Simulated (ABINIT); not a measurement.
## Quasiparticle gap of BAs (P6_3mc) in ABINIT

Aim: the G0W0 gap of BAs (P6_3mc) on LDA, step by step.

Main program and level: ABINIT 10.8.3; LDA and many-body steps on it, plane waves.

## (1) The structure

It takes space group P6_3mc (No. 186, hexagonal). The conventional cell has a = 3.391 Å, b = 3.391 Å, c = 5.610 Å, α = 90.00°, β = 90.00°, γ = 120.00°. B has 4 As at 2.08 to 2.10 Å nearest. As has 4 B at 2.08 to 2.10 Å nearest. Farther neighbours are not listed.

The cell and positions are those that the Materials Project relaxed with its own functionals (PBE, PBE+U or r2SCAN), kept fixed. This is not the form that BAs usually takes at ambient conditions.

## (2) Ground state

This step: ABINIT 10.8.3; DFT, LDA, plane waves, norm-conserving pseudopotentials.

The ground-state density comes first.

run.abi reads:

```
acell 3*1.0 Angstrom
rprim 
  3.390934005812 -0.000000000003 0.000000000000
  -1.695467002904 2.936634991591 0.000000000000
  0.000000000000 0.000000000000 5.609546000000
ntypat 2
znucl 5 33
natom 4
typat 1 1 2 2
xred 
  0.333333333333 0.666666666667 0.374676000000
  0.666666666667 0.333333333333 0.874676000000
  0.333333333333 0.666666666667 0.000323000000
  0.666666666667 0.333333333333 0.500323000000
pp_dirpath "pseudos"
pseudos "B.upf, As.upf"
ecut 44
ngkpt 6 6 4
nshiftk 1
shiftk 0 0 0
kptopt 1
chksymbreak 0
nband 32
occopt 1
tolvrs 1e-10
nstep 60
prtwf 0
optforces 0
optstress 0
indata_prefix "in"
outdata_prefix "out"
tmpdata_prefix "tmp"
```

Launch:

```sh
OMP_NUM_THREADS=1 mpirun -n 8 abinit run.abi > log
```

Numbers of over 12 decimals in the logs are rounded to 6 here.

The program printed:

```text
.Version 10.8.3 of ABINIT. v10.8.2 released Aug 2026.

 Symmetries : space group P6_3 m c (#186); Bravais hP (primitive hexag.)
================================================================================
 Values of the parameters that define the memory need of the present run
     intxc =       0    ionmov =       0      iscf =       7    lmnmax =       6
     lnmax =       6     mgfft =      64  mpssoang =       3    mqgrid =    3166
     natom =       4  nloc_mem =       1    nspden =       1   nspinor =       1
    nsppol =       1      nsym =      12    n1xccc =    2501    ntypat =       2
    occopt =       1   xclevel =       1
-    mband =          32        mffmem =           1         mkmem =           3
       mpw =        5276          nfft =      102400          nkpt =          21
================================================================================
  Rough estimation (10% accuracy) of disk space for files :
================================================================================

--------------------------------------------------------------------------------
------------- Echo of variables that govern the present computation ------------
--------------------------------------------------------------------------------
 -outvars: echo values of preprocessed input variables --------
            acell      1.8897261259E+00  1.8897261259E+00  1.8897261259E+00 Bohr

      chksymbreak           0
             ecut      4.40000000E+01 Hartree
-          fftalg         312

              ixc       -1012
              kpt      0.00000000E+00  0.00000000E+00  0.00000000E+00
                       1.66666667E-01  0.00000000E+00  0.00000000E+00
                       3.33333333E-01  0.00000000E+00  0.00000000E+00
                       5.00000000E-01  0.00000000E+00  0.00000000E+00
                       1.66666667E-01  1.66666667E-01  0.00000000E+00
                       3.33333333E-01  1.66666667E-01  0.00000000E+00
                       3.33333333E-01  3.33333333E-01  0.00000000E+00
                       0.00000000E+00  0.00000000E+00  2.50000000E-01
                       1.66666667E-01  0.00000000E+00  2.50000000E-01
   [... 10 further rows ...]
                       3.33333333E-01  1.66666667E-01  5.00000000E-01
                       3.33333333E-01  3.33333333E-01  5.00000000E-01
         kptrlatt        6    0    0      0    6    0      0    0    4
          kptrlen      3.84476195E+01
P           mkmem           3
            natom           4
            nband          32
            ngfft          40      40      64
             nkpt          21
            nstep          60
             nsym          12
           ntypat           2
              occ      2.000000  2.000000  2.000000  2.000000  2.000000  2.000000
                       2.000000  2.000000  2.000000  2.000000  2.000000  2.000000
                       2.000000  2.000000  2.000000  2.000000  2.000000  2.000000
                       2.000000  2.000000  2.000000  2.000000  2.000000  2.000000
                       2.000000  2.000000  0.000000  0.000000  0.000000  0.000000
                       0.000000  0.000000
        optforces           0
        optstress           0
            prtwf           0
            rprim      3.3909340058E+00 -3.0000000000E-12  0.0000000000E+00
[...]
spgroup         186

           tolvrs      1.00000000E-10

             xred      3.3333333333E-01  6.6666666667E-01  3.7467600000E-01
[...]
znucl        5.00000   33.00000

================================================================================

 chkinp: Checking input parameters for consistency.

================================================================================
== DATASET  1 ==================================================================
-   mpi_nproc: 8, omp_nthreads: 1 (-1 if OMP is not activated)

--- !DatasetInfo
iteration_state: {dtset: 1, }
dimensions: {natom: 4, nkpt: 21, mband: 32, nsppol: 1, nspinor: 1, nspden: 1, mpw: 5276, }
cutoff_energies: {ecut:  44.0, pawecutdg:  -1.0, }
electrons: {nelect:   5.20000000E+01, charge:   0.00000000E+00, occopt:   1.00000000E+00, tsmear:   1.00000000E-02, }

 Real(R)+Recip(G) space primitive vectors, cartesian coordinates (Bohr,Bohr^-1):
 R(1)=  6.4079366  0.0000000  0.0000000  G(1)=  0.1560565  0.0900992  0.0000000
 R(2)= -3.2039683  5.5494359  0.0000000  G(2)=  0.0000000  0.1801985  0.0000000
 R(3)=  0.0000000  0.0000000 10.6005056  G(3)=  0.0000000  0.0000000  0.0943351
 Unit cell volume ucvol=  3.7695857E+02 bohr^3
 Angles (23,13,12)=  9.00000000E+01  9.00000000E+01  1.20000000E+02 degrees

 getcut: wavevector=  0.0000  0.0000  0.0000  ngfft=  40  40  64
         ecut(hartree)=     44.000   => boxcut(ratio)=   2.02191

--- Pseudopotential description ------------------------------------------------
- B Generated using ONCVPSP code by D. R. Hamann
-  5.00000   3.00000  180309                  znucl, zion, pspdat
12 -1012 1 -1 1498                            pspcod,pspxc,lmax,lloc,mmax
     nproj     2     2     0
  pspatm : epsatm=    3.19369156
         --- l  ekb(1:nproj) -->
[...]
pspatm: atomic psp has been read  and splines computed

- As Generated using ONCVPSP code by D. R. Hamann
- 33.00000  23.00000  180309                  znucl, zion, pspdat
12 -1012 2 -1 1326                            pspcod,pspxc,lmax,lloc,mmax
     nproj     2     2     2
  pspatm : epsatm=   24.70505022
         --- l  ekb(1:nproj) -->
[...]
pspatm: atomic psp has been read  and splines computed

   2.90146914E+03                                ecore*ucvol(ha*bohr**3)
--------------------------------------------------------------------------------

_setup2: Arith. and geom. avg. npw (full set) are    5254.507    5254.493

================================================================================

--- !BeginCycle
iteration_state: {dtset: 1, }
solver: {iscf: 7, nstep: 60, nline: 4, wfoptalg: 0, }
tolerances: {tolvrs: 1.00E-10, }

     iter   Etot(hartree)      deltaE(h)  residm     vres2
 ETOT  1  -619.06847670366    -6.191E+02 1.267E+00 6.072E+02
 ETOT  2  -622.43175411158    -3.363E+00 4.172E-02 6.649E+02
 ETOT  3  -622.54524826417    -1.135E-01 1.986E-02 3.946E+01
 ETOT  4  -622.55090848382    -5.660E-03 5.668E-03 3.097E+00
 ETOT  5  -622.55136419845    -4.557E-04 1.199E-03 6.880E-02
 ETOT  6  -622.55137560829    -1.141E-05 1.228E-03 6.428E-04
 ETOT  7  -622.55137553927     6.902E-08 6.626E-04 1.108E-03
 ETOT  8  -622.55137573079    -1.915E-07 5.640E-04 2.035E-05
 ETOT  9  -622.55137573436    -3.574E-09 2.952E-04 3.076E-07
 ETOT 10  -622.55137573438    -2.319E-11 2.150E-04 3.536E-10
 ETOT 11  -622.55137573437     1.671E-11 1.120E-04 2.582E-12

 At SCF step   11       vres2   =  2.58E-12 < tolvrs=  1.00E-10 =>converged.

--- !ResultsGS
iteration_state: {dtset: 1, }
comment   : Summary of ground state results
lattice_vectors:
- [  6.4079366,  -0.0000000,   0.0000000, ]
- [ -3.2039683,   5.5494359,   0.0000000, ]
- [  0.0000000,   0.0000000,  10.6005056, ]
lattice_lengths: [   6.40794,    6.40794,   10.60051, ]
lattice_angles: [ 90.000,  90.000, 120.000, ] # degrees, (23, 13, 12)
lattice_volume:   3.7695857E+02
convergence: {deltae:  1.671E-11, res2:  2.582E-12, residm:  1.120E-04, diffor:  0.000E+00, }
etotal    :  -6.22551376E+02
entropy   :   0.00000000E+00
fermie    :   2.81918995E-01
cartesian_stress_tensor: null
pressure_GPa: null
xred      :
- [  3.3333E-01,   6.6667E-01,   3.7468E-01,  B]
- [  6.6667E-01,   3.3333E-01,   8.7468E-01,  B]
- [  3.3333E-01,   6.6667E-01,   3.2300E-04, As]
- [  6.6667E-01,   3.3333E-01,   5.0032E-01, As]
cartesian_forces: null
force_length_stats: {min: null, max: null, mean: null, }

 Integrated electronic density in atomic spheres:
 ------------------------------------------------
 Atom  Sphere_radius  Integrated_density
[...]
4        2.00000         20.44588135
================================================================================

 ----iterations are completed or convergence reached----

 Mean square residual over all n,k,spin=   18.923E-08; max=  11.198E-05
 reduced coordinates (array xred) for    4 atoms
       0.333333333333      0.666666666667      0.374676000000
       0.666666666667      0.333333333333      0.874676000000
       0.333333333333      0.666666666667      0.000323000000
       0.666666666667      0.333333333333      0.500323000000
 rms dE/dt=  0.0000E+00; max dE/dt=  0.0000E+00; dE/dt below (all hartree)
    1       0.000000000000      0.000000000000      0.000000000000
    2       0.000000000000      0.000000000000      0.000000000000
    3       0.000000000000      0.000000000000      0.000000000000
    4       0.000000000000      0.000000000000      0.000000000000

 cartesian coordinates (angstrom) at end:
    1      1.33e-12     1.957757     2.101762
    2      1.695467     0.978878     4.906535
    3      1.33e-12     1.957757     0.00181188
    4      1.695467     0.978878     2.806585
 length scales=  1.889726125908  1.889726125908  1.889726125908 bohr
              =  1.000000000000  1.000000000000  1.000000000000 angstroms
 prteigrs : about to open file out_EIG
 Fermi (or HOMO) energy (hartree) =   0.28192   Average Vxc (hartree)=  -0.41935
 Eigenvalues (hartree) for nkpt=  21  k points:
 kpt#   1, nband= 32, wtk=  0.00694, kpt=  0.0000  0.0000  0.0000 (reduced coord)
  -6.50709   -6.50709   -4.44485   -4.44480   -4.44469   -4.44469   -4.44463   -4.44463
  -1.04557   -1.04547   -1.04541   -1.04541   -1.04534   -1.04534   -1.04486   -1.04486
  -1.04460   -1.04460   -0.28432   -0.18537   -0.04104    0.20741    0.20741    0.26916
   0.28192    0.28192    0.35647    0.38166    0.38166    0.39325    0.45341    0.48900
 prteigrs : prtvol=0 or 1, do not print more k-points.

--- !EnergyTerms
iteration_state     : {dtset: 1, }
comment             : Components of total free energy in Hartree
kinetic             :  2.76065618368877E+02
hartree             :  2.50555564782462E+02
xc                  : -6.44025317081123E+01
Ewald energy        : -2.83057176659682E+02
psp_core            :  7.69705046126129E+00
local_psp           : -6.57034005743226E+02
non_local_psp       : -1.52375895235946E+02
total_energy        : -6.22551375734366E+02
total_energy_eV     : -1.69404859430747E+04
band_energy         : -9.96814051096418E+01

== END DATASET(S) ==============================================================
================================================================================

 -outvars: echo values of variables after computation  --------
           etotal     -6.2255137573E+02
            nband          32
             nkpt          21
          spgroup         186
 [... the other variables as echoed above ...]

 Calculation completed.
```

Elapsed: 12 s, on 8 MPI ranks of AMD EPYC 9B45 (Zen 5), shared host; peak memory 0.73 GiB; 96 s of CPU time.

This step gave:

- total energy: -16940.4859 eV
- gap: 1.102 eV
- k of the valence top: 0, 0, 0
- k of the conduction bottom: 0.5, 0, 0
- least direct gap: 2.029 eV

The gap is indirect, with the least direct gap 0.93 eV higher.

(Continued in part 2 of 3.)

[Paths, hosts, dates, memory and timing lines, banners, echoed tables and standing remarks are left out of the program output.]

[Logs are printed without paths, hosts, clocks, repeated set-up lines and the standing remarks that a program may print on its own settings, such as how far it seeks lower states.]

[Runs of the session that timed out or met a known fault of the program may be left out.]

[Hosts, paths, dates, database ids (printed as entryN), source tags and the programs' standing remarks are cut or masked in the printed files.]

[G0W0 gaps are taken among the corrected bands and points alone; a level outside them can change the order at an edge.]

[Where the unnamed code stands beside ABINIT at settings called matched, ABINIT's density can come from a denser mesh and the files from another edition; pairs whose starting gaps differed by over 0.03 eV were left out, so agreement reads better than it is.]
